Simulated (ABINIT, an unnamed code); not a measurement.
# Li2HN (R3m): G0W0 with ABINIT, start to end, part 2 of 3

Wanted: ground state, empty states, screening and self-energy for Li2HN (R3m).

ABINIT 10.8.3.22 (patched build); PBEsol and many-body steps on it, plane waves. Known limits of the many-body steps: not at the basis limit; coarse k mesh.

So far. Step 2 (Ground state): The gap is direct, at Γ.

## (3) Bands along the symmetry lines

Level of this step: DFT, PBEsol, plane waves, norm-conserving pseudopotentials (ABINIT).

Levels along a band path, at the cheap level, show where the edges lie and whether the meshes to come will hold them.

The input, run.abi:

```
acell 3*1.0 Angstrom
rprim 
  1.801550854310 1.040125870694 3.032341226900
  -1.801550854310 1.040125870694 3.032341226900
  0.000000000000 -2.080251741389 3.032341226900
ntypat 3
znucl 3 1 7
natom 4
typat 1 1 2 3
xred 
  0.282210000000 0.282210000000 0.282210000000
  0.747246000000 0.747246000000 0.747246000000
  0.088517000000 0.088517000000 0.088517000000
  0.975026000000 0.975026000000 0.975026000000
pp_dirpath "pseudos"
pseudos "Li.upf, H.upf, N.upf"
ecut 36
iscf -2
irdden 1
kptopt 0
nkpt 59
kpt 
  0.00000000 0.00000000 0.00000000
  -0.06250000 -0.06250000 -0.06250000
  -0.12500000 -0.12500000 -0.12500000
  -0.18750000 -0.18750000 -0.18750000
  -0.25000000 -0.25000000 -0.25000000
  -0.31250000 -0.31250000 -0.31250000
  -0.37500000 -0.37500000 -0.37500000
  -0.43750000 -0.43750000 -0.43750000
  -0.50000000 -0.50000000 -0.50000000
  -0.50000000 -0.46813804 -0.53186197
  -0.50000000 -0.43627607 -0.56372393
  -0.50000000 -0.40441410 -0.59558590
  -0.50000000 -0.37255214 -0.62744786
  -0.50000000 -0.34069017 -0.65930983
  -0.50000000 -0.30882821 -0.69117179
  -0.50000000 -0.27696624 -0.72303376
  -0.50000000 -0.24510428 -0.75489572
  -0.24510428 0.24510428 -0.50000000
  -0.21446624 0.21446624 -0.50000000
  -0.18382821 0.18382821 -0.50000000
  -0.15319018 0.15319018 -0.50000000
  -0.12255214 0.12255214 -0.50000000
  -0.09191410 0.09191410 -0.50000000
  -0.06127607 0.06127607 -0.50000000
  -0.03063804 0.03063804 -0.50000000
  0.00000000 0.00000000 -0.50000000
  0.00000000 0.00000000 -0.43750000
  0.00000000 0.00000000 -0.37500000
  0.00000000 0.00000000 -0.31250000
  0.00000000 0.00000000 -0.25000000
  0.00000000 0.00000000 -0.18750000
  0.00000000 0.00000000 -0.12500000
  0.00000000 0.00000000 -0.06250000
  0.00000000 0.00000000 0.00000000
  0.00000000 0.04656902 -0.04656902
  0.00000000 0.09313803 -0.09313803
  0.00000000 0.13970705 -0.13970705
  0.00000000 0.18627607 -0.18627607
  0.00000000 0.23284509 -0.23284509
  0.00000000 0.27941410 -0.27941410
  0.00000000 0.32598312 -0.32598312
  0.00000000 0.37255214 -0.37255214
  -0.37255214 0.00000000 -0.62744786
  -0.38848312 0.00000000 -0.61151688
  -0.40441410 0.00000000 -0.59558589
  -0.42034509 0.00000000 -0.57965491
  -0.43627607 0.00000000 -0.56372393
  -0.45220705 0.00000000 -0.54779295
  -0.46813804 0.00000000 -0.53186197
  -0.48406902 0.00000000 -0.51593098
  -0.50000000 0.00000000 -0.50000000
  -0.43750000 0.00000000 -0.43750000
  -0.37500000 0.00000000 -0.37500000
  -0.31250000 0.00000000 -0.31250000
  -0.25000000 0.00000000 -0.25000000
  -0.18750000 0.00000000 -0.18750000
  -0.12500000 0.00000000 -0.12500000
  -0.06250000 0.00000000 -0.06250000
  0.00000000 0.00000000 0.00000000
istwfk *1
nband 13
nbdbuf 2
tolwfr 1e-08
nstep 40
prtwf 0
prtvol 0
indata_prefix "in"
outdata_prefix "out"
tmpdata_prefix "tmp"
```

Command:

```
> abinit run.abi > log
```

Numbers of over 12 decimals in the logs are rounded to 6 here.

The log of the run:

```text
.Version 10.8.3.22 of ABINIT. v10.8.2 released Aug 2026.

 Symmetries : space group R3 m (#160); Bravais hR (rhombohedral)
[... echo of the input left out ...]
== DATASET  1 ==================================================================
-   mpi_nproc: 1, omp_nthreads: -1 (-1 if OMP is not activated)

--- !DatasetInfo
iteration_state: {dtset: 1, }
dimensions: {natom: 4, nkpt: 59, mband: 13, nsppol: 1, nspinor: 1, nspden: 1, mpw: 2397, }
cutoff_energies: {ecut:  36.0, pawecutdg:  -1.0, }
electrons: {nelect:   1.20000000E+01, charge:   0.00000000E+00, occopt:   1.00000000E+00, tsmear:   1.00000000E-02, }

 Real(R)+Recip(G) space primitive vectors, cartesian coordinates (Bohr,Bohr^-1):
 R(1)=  3.4044377  1.9655530  5.7302944  G(1)=  0.1468671  0.0847938  0.0581704
 R(2)= -3.4044377  1.9655530  5.7302944  G(2)= -0.1468671  0.0847938  0.0581704
 R(3)=  0.0000000 -3.9311061  5.7302944  G(3)=  0.0000000 -0.1695876  0.0581704
 Unit cell volume ucvol=  2.3006913E+02 bohr^3
 Angles (23,13,12)=  5.86694919E+01  5.86694919E+01  5.86694919E+01 degrees

 getcut: wavevector=  0.0000  0.0000  0.0000  ngfft=  40  40  40
         ecut(hartree)=     36.000   => boxcut(ratio)=   2.13203

--- Pseudopotential description ------------------------------------------------
- Li Generated using ONCVPSP code by D. R. Hamann
-  3.00000   3.00000  180301                  znucl, zion, pspdat
12 -116133 1 -1 1944                          pspcod,pspxc,lmax,lloc,mmax
     nproj     2     2
  pspatm : epsatm=    2.60875052
         --- l  ekb(1:nproj) -->
             0   -4.855856   -1.482423
             1   -2.171544   -0.427615
 pspatm: atomic psp has been read  and splines computed

- H Generated using ONCVPSP code by D. R. Hamann
-  1.00000   1.00000  180301                  znucl, zion, pspdat
12 -116133 1 -1 1180                          pspcod,pspxc,lmax,lloc,mmax
     nproj     2     1
  pspatm : epsatm=    0.35585368
         --- l  ekb(1:nproj) -->
             0   -1.674911   -0.523609
             1   -0.494138
 pspatm: atomic psp has been read  and splines computed

- N Generated using ONCVPSP code by D. R. Hamann
-  7.00000   5.00000  180301                  znucl, zion, pspdat
12 -116133 1 -1 1058                          pspcod,pspxc,lmax,lloc,mmax
     nproj     2     2
  pspatm : epsatm=    5.26508482
         --- l  ekb(1:nproj) -->
[...]
pspatm: atomic psp has been read  and splines computed

--------------------------------------------------------------------------------

================================================================================
 prteigrs : about to open file out_EIG
 Non-SCF case, kpt    1 (  0.00000  0.00000  0.00000), residuals and eigenvalues=
  2.21E-09  1.22E-09  6.17E-09  7.02E-09  2.55E-09  2.21E-09  7.52E-10  9.70E-09
  3.50E-09  5.39E-09  8.92E-09  9.73E-06  3.23E-06
[...]
5.2883E-01
[...]
Non-SCF case, kpt   58 ( -0.06250  0.00000 -0.06250), residuals and eigenvalues=
[...]
5.9093E-01
 Non-SCF case, kpt   59 (  0.00000  0.00000  0.00000), residuals and eigenvalues=
[...]
-1.5718E+00 -1.5532E+00 -4.6941E-01 -7.3021E-02  4.9400E-02  4.9400E-02
  1.3791E-01  2.9872E-01  3.5912E-01  3.5912E-01  5.2063E-01  5.8293E-01
  5.8293E-01

--- !ResultsGS
iteration_state: {dtset: 1, }
comment   : Summary of ground state results
lattice_vectors:
- [  3.4044377,   1.9655530,   5.7302944, ]
- [ -3.4044377,   1.9655530,   5.7302944, ]
- [  0.0000000,  -3.9311061,   5.7302944, ]
lattice_lengths: [   6.94909,    6.94909,    6.94909, ]
lattice_angles: [ 58.669,  58.669,  58.669, ] # degrees, (23, 13, 12)
lattice_volume:   2.3006913E+02
convergence: {deltae:  0.000E+00, res2:  0.000E+00, residm:  9.987E-09, diffor:  0.000E+00, }
etotal    :  -2.52857772E+01
entropy   :   0.00000000E+00
fermie    :   4.93996043E-02
cartesian_stress_tensor: null
pressure_GPa: null
xred      :
- [  2.8221E-01,   2.8221E-01,   2.8221E-01, Li]
- [  7.4725E-01,   7.4725E-01,   7.4725E-01, Li]
- [  8.8517E-02,   8.8517E-02,   8.8517E-02,  H]
- [  9.7503E-01,   9.7503E-01,   9.7503E-01,  N]
cartesian_forces: null
force_length_stats: {min: null, max: null, mean: null, }

 Integrated electronic density in atomic spheres:
 ------------------------------------------------
 Atom  Sphere_radius  Integrated_density
[...]
================================================================================

 ----iterations are completed or convergence reached----

 Mean square residual over all n,k,spin=   40.678E-10; max=  99.874E-10
 reduced coordinates (array xred) for    4 atoms
[...]
0.088517000000      0.088517000000      0.088517000000
       0.975026000000      0.975026000000      0.975026000000

 cartesian coordinates (angstrom) at end:
    1      0.000000    -2.8e-13     2.567271
    2     -0.000000    -7.5e-13     6.797715
    3      0.000000    -9e-14     0.805241
    4     -0.000000    -9.7e-13     8.869835
 length scales=  1.889726125908  1.889726125908  1.889726125908 bohr
              =  1.000000000000  1.000000000000  1.000000000000 angstroms
 prteigrs : about to open file out_EIG
 Eigenvalues (hartree) for nkpt=  59  k points:
 kpt#   1, nband= 13, wtk=  1.00000, kpt=  0.0000  0.0000  0.0000 (reduced coord)
[...]
kpt#   2, nband= 13, wtk=  1.00000, kpt= -0.0625 -0.0625 -0.0625 (reduced coord)
[...]
kpt#   3, nband= 13, wtk=  1.00000, kpt= -0.1250 -0.1250 -0.1250 (reduced coord)
[...]
kpt#  58, nband= 13, wtk=  1.00000, kpt= -0.0625  0.0000 -0.0625 (reduced coord)
  -1.57182   -1.55321   -0.46887   -0.07562    0.04474    0.04694    0.14428    0.29946
   0.36175    0.36275    0.50239    0.55894    0.59093
 kpt#  59, nband= 13, wtk=  1.00000, kpt=  0.0000  0.0000  0.0000 (reduced coord)
  -1.57185   -1.55320   -0.46941   -0.07302    0.04940    0.04940    0.13791    0.29872
   0.35912    0.35912    0.52063    0.58293    0.58293

== END DATASET(S) ==============================================================
================================================================================

 -outvars: echo values of variables after computation  --------
            nband          13
             nkpt          59
          spgroup         160
 [... the other variables as echoed above ...]

 Calculation completed.
```

Hardware: 1 MPI rank of Intel Xeon Platinum 8559C (Emerald Rapids), shared host.

Numbers from this step:

```yaml
gap: 2.408 eV
k_of_the_valence_top: 0, 0, 0
k_of_the_conduction_bottom: 0, 0, 0
least_direct_gap: 2.408 eV
```

The gap is 2.408 eV, as in the run before at this level.

The electronic bands at the labelled points (eV, zero at the top of the highest filled band; v1 is the highest filled band, c1 the lowest empty one):

| point | v4 | v3 | v2 | v1 | c1 | c2 | c3 | c4 |
| --- | --- | --- | --- | --- | --- | --- | --- | --- |
| Γ | -14.12 | -3.33 | 0.00 | 0.00 | 2.41 | 6.78 | 8.43 | 8.43 |
| halfway | -13.92 | -4.77 | -0.23 | -0.23 | 3.91 | 7.25 | 8.80 | 8.80 |
| T | -13.68 | -5.90 | -0.43 | -0.43 | 5.62 | 7.23 | 8.48 | 8.48 |
| halfway | -13.68 | -5.57 | -1.08 | -0.86 | 4.99 | 7.53 | 8.76 | 9.53 |
| H2 | -13.70 | -4.77 | -1.92 | -1.48 | 4.54 | 6.78 | 9.43 | 10.14 |
| jump to H0 | -13.70 | -4.77 | -1.92 | -1.48 | 4.54 | 6.78 | 9.43 | 10.14 |
| halfway | -13.78 | -4.24 | -2.33 | -1.07 | 4.82 | 6.08 | 9.33 | 9.97 |
| L | -13.83 | -4.23 | -2.23 | -0.53 | 4.68 | 6.94 | 8.20 | 8.45 |
| halfway | -13.98 | -3.73 | -1.42 | -0.28 | 3.66 | 6.96 | 8.65 | 8.85 |
| Γ | -14.12 | -3.33 | 0.00 | 0.00 | 2.41 | 6.78 | 8.43 | 8.43 |
| halfway | -13.94 | -3.69 | -1.83 | -0.65 | 4.17 | 6.44 | 8.68 | 9.64 |
| S0 | -13.73 | -4.49 | -2.15 | -1.35 | 3.88 | 7.26 | 9.85 | 10.29 |
| jump to S2 | -13.73 | -4.49 | -2.15 | -1.35 | 3.88 | 7.26 | 9.85 | 10.29 |
| halfway | -13.71 | -4.67 | -1.78 | -1.44 | 3.12 | 7.70 | 9.98 | 10.41 |
| F | -13.71 | -4.73 | -1.61 | -1.43 | 2.77 | 7.70 | 10.20 | 10.58 |
| halfway | -13.92 | -4.13 | -1.05 | -0.79 | 3.56 | 7.05 | 9.06 | 9.40 |
| Γ | -14.12 | -3.33 | 0.00 | 0.00 | 2.41 | 6.78 | 8.43 | 8.43 |

The electronic bands as a text plot (rows in eV, shown from -8.0 to 8.4 only; labels by their first letter):

```
    8.1 |                      ++++
    7.4 |   ++++++++++++                           ++++++++++
    6.7 |+++            ++    +++++++++++++++++  ++          ++++
    6.0 |                 ++++                 ++
    5.3 |      +++++++
    4.6 |     +       +++++++++++++            ++++
    4.0 |    +                     ++        ++    +
    3.3 |   +                        +     ++       ++   ++++++
    2.6 |+++                          +++++           +++      ++
    1.9 |
    1.2 |
    0.5 |
   -0.1 |**********               ***********                 ***
   -0.8 |         *****     ******   **    * ****         ****
   -1.5 |             ******       **       ***  **********
   -2.2 |               ***********            ******
   -2.9 |
   -3.6 |***                        ************             ****
   -4.2 |   *            ***********            ****     ****
   -4.9 |    **        **                           *****
   -5.6 |      ********
   -6.3 |
   -7.0 |
   -7.7 |
         Γ       T     H|H     L        Γ         S|S F         Γ
```

## (4) Empty states on the mesh, 4×4×4 mesh, 91 bands

The sums over transitions need many empty states on a uniform mesh; this step solves for them.

The input, run.abi:

```
acell 3*1.0 Angstrom
rprim 
  1.801550854310 1.040125870694 3.032341226900
  -1.801550854310 1.040125870694 3.032341226900
  0.000000000000 -2.080251741389 3.032341226900
ntypat 3
znucl 3 1 7
natom 4
typat 1 1 2 3
xred 
  0.282210000000 0.282210000000 0.282210000000
  0.747246000000 0.747246000000 0.747246000000
  0.088517000000 0.088517000000 0.088517000000
  0.975026000000 0.975026000000 0.975026000000
pp_dirpath "pseudos"
pseudos "Li.upf, H.upf, N.upf"
ecut 36
ngkpt 4 4 4
nshiftk 1
shiftk 0 0 0
kptopt 1
chksymbreak 0
iscf -2
irdden 1
istwfk *1
nband 91
nbdbuf 8
tolwfr 1e-09
nstep 60
prtvol 0
indata_prefix "in"
outdata_prefix "out"
tmpdata_prefix "tmp"
```

Command:

```
> abinit run.abi > log
```

The log of the run:

```text
.Version 10.8.3.22 of ABINIT. v10.8.2 released Aug 2026.

 Symmetries : space group R3 m (#160); Bravais hR (rhombohedral)
[... echo of the input left out ...]
== DATASET  1 ==================================================================
-   mpi_nproc: 1, omp_nthreads: -1 (-1 if OMP is not activated)

--- !DatasetInfo
iteration_state: {dtset: 1, }
dimensions: {natom: 4, nkpt: 13, mband: 91, nsppol: 1, nspinor: 1, nspden: 1, mpw: 2393, }
cutoff_energies: {ecut:  36.0, pawecutdg:  -1.0, }
electrons: {nelect:   1.20000000E+01, charge:   0.00000000E+00, occopt:   1.00000000E+00, tsmear:   1.00000000E-02, }

 Real(R)+Recip(G) space primitive vectors, cartesian coordinates (Bohr,Bohr^-1):
 R(1)=  3.4044377  1.9655530  5.7302944  G(1)=  0.1468671  0.0847938  0.0581704
 R(2)= -3.4044377  1.9655530  5.7302944  G(2)= -0.1468671  0.0847938  0.0581704
 R(3)=  0.0000000 -3.9311061  5.7302944  G(3)=  0.0000000 -0.1695876  0.0581704
 Unit cell volume ucvol=  2.3006913E+02 bohr^3
 Angles (23,13,12)=  5.86694919E+01  5.86694919E+01  5.86694919E+01 degrees

 getcut: wavevector=  0.0000  0.0000  0.0000  ngfft=  40  40  40
         ecut(hartree)=     36.000   => boxcut(ratio)=   2.13203

--- Pseudopotential description ------------------------------------------------
- Li Generated using ONCVPSP code by D. R. Hamann
-  3.00000   3.00000  180301                  znucl, zion, pspdat
12 -116133 1 -1 1944                          pspcod,pspxc,lmax,lloc,mmax
     nproj     2     2
  pspatm : epsatm=    2.60875052
         --- l  ekb(1:nproj) -->
             0   -4.855856   -1.482423
             1   -2.171544   -0.427615
 pspatm: atomic psp has been read  and splines computed

- H Generated using ONCVPSP code by D. R. Hamann
-  1.00000   1.00000  180301                  znucl, zion, pspdat
12 -116133 1 -1 1180                          pspcod,pspxc,lmax,lloc,mmax
     nproj     2     1
  pspatm : epsatm=    0.35585368
         --- l  ekb(1:nproj) -->
             0   -1.674911   -0.523609
             1   -0.494138
 pspatm: atomic psp has been read  and splines computed

- N Generated using ONCVPSP code by D. R. Hamann
-  7.00000   5.00000  180301                  znucl, zion, pspdat
12 -116133 1 -1 1058                          pspcod,pspxc,lmax,lloc,mmax
     nproj     2     2
  pspatm : epsatm=    5.26508482
         --- l  ekb(1:nproj) -->
[...]
pspatm: atomic psp has been read  and splines computed

--------------------------------------------------------------------------------

================================================================================
 prteigrs : about to open file out_EIG
 Non-SCF case, kpt    1 (  0.00000  0.00000  0.00000), residuals and eigenvalues=
  8.81E-11  7.35E-11  7.82E-10  1.57E-10  1.10E-10  4.75E-11  8.60E-10  1.95E-11
  3.28E-11  5.22E-11  2.64E-11  1.62E-11  3.48E-11  2.18E-11  2.84E-11  7.44E-11
  6.55E-10  4.91E-10  9.53E-10  9.53E-11  9.20E-11  5.11E-11  5.98E-10  5.52E-11
[...]
-1.5718E+00 -1.5532E+00 -4.6941E-01 -7.3021E-02  4.9400E-02  4.9400E-02
  1.3791E-01  2.9872E-01  3.5912E-01  3.5912E-01  5.2063E-01  5.8293E-01
  5.8293E-01  6.0025E-01  6.0025E-01  7.2779E-01  8.6037E-01  8.8420E-01
[...]
3.5682E+00  3.6029E+00  3.6029E+00  3.6182E+00  3.6182E+00  3.6668E+00
  3.6807E+00  3.6807E+00  3.7299E+00  3.7299E+00  3.7337E+00  3.7515E+00
  3.7785E+00
 prteigrs : prtvol=0 or 1, do not print more k-points.

--- !ResultsGS
iteration_state: {dtset: 1, }
comment   : Summary of ground state results
lattice_vectors:
- [  3.4044377,   1.9655530,   5.7302944, ]
- [ -3.4044377,   1.9655530,   5.7302944, ]
- [  0.0000000,  -3.9311061,   5.7302944, ]
lattice_lengths: [   6.94909,    6.94909,    6.94909, ]
lattice_angles: [ 58.669,  58.669,  58.669, ] # degrees, (23, 13, 12)
lattice_volume:   2.3006913E+02
convergence: {deltae:  0.000E+00, res2:  0.000E+00, residm:  9.894E-10, diffor:  0.000E+00, }
etotal    :  -2.52857772E+01
entropy   :   0.00000000E+00
fermie    :   4.93996043E-02
cartesian_stress_tensor: null
pressure_GPa: null
xred      :
- [  2.8221E-01,   2.8221E-01,   2.8221E-01, Li]
- [  7.4725E-01,   7.4725E-01,   7.4725E-01, Li]
- [  8.8517E-02,   8.8517E-02,   8.8517E-02,  H]
- [  9.7503E-01,   9.7503E-01,   9.7503E-01,  N]
cartesian_forces: null
force_length_stats: {min: null, max: null, mean: null, }

 Integrated electronic density in atomic spheres:
 ------------------------------------------------
 Atom  Sphere_radius  Integrated_density
[...]
================================================================================

 ----iterations are completed or convergence reached----

 Mean square residual over all n,k,spin=   29.055E-11; max=  98.935E-11
 reduced coordinates (array xred) for    4 atoms
[...]
0.975026000000      0.975026000000      0.975026000000

 cartesian coordinates (angstrom) at end:
    1      0.000000    -2.8e-13     2.567271
    2     -0.000000    -7.5e-13     6.797715
    3      0.000000    -9e-14     0.805241
    4     -0.000000    -9.7e-13     8.869835
 length scales=  1.889726125908  1.889726125908  1.889726125908 bohr
              =  1.000000000000  1.000000000000  1.000000000000 angstroms
 prteigrs : about to open file out_EIG
 Eigenvalues (hartree) for nkpt=  13  k points:
 kpt#   1, nband= 91, wtk=  0.01563, kpt=  0.0000  0.0000  0.0000 (reduced coord)
[...]
3.38784    3.46328    3.47474    3.47474    3.55878    3.55878    3.56822    3.60286
   3.60286    3.61822    3.61822    3.66678    3.68075    3.68075    3.72990    3.72993
   3.73372    3.75151    3.77851
 prteigrs : prtvol=0 or 1, do not print more k-points.

== END DATASET(S) ==============================================================
================================================================================

 -outvars: echo values of variables after computation  --------
            nband          91
             nkpt          13
          spgroup         160
 [... the other variables as echoed above ...]

 Calculation completed.
```

This step gave:

```
gap                                                           : 2.408 eV
k of the valence top                                          : 0, 0, 0
k of the conduction bottom                                    : 0, 0, 0
least direct gap                                              : 2.408 eV
k points computed                                             : 13
lowest point of the top converged band, above the valence top : 89.4855 eV
```

On this mesh the gap is 2.408 eV.

(Continued in part 3 of 3.)

[Paths, hosts, dates, memory and timing lines, banners, echoed tables and standing remarks are left out of the program output.]

[Logs are printed without paths, hosts, clocks, repeated set-up lines and the standing remarks that a program may print on its own settings, such as how far it seeks lower states.]

[Runs of the session that timed out or met a known fault of the program may be left out.]

[Hosts, paths, dates, database ids (printed as entryN), source tags and the programs' standing remarks are cut or masked in the printed files.]

[G0W0 gaps are taken among the corrected bands and points alone; a level outside them can change the order at an edge.]

[Where the unnamed code stands beside ABINIT at settings called matched, ABINIT's density can come from a denser mesh and the files from another edition; pairs whose starting gaps differed by over 0.03 eV were left out, so agreement reads better than it is.]
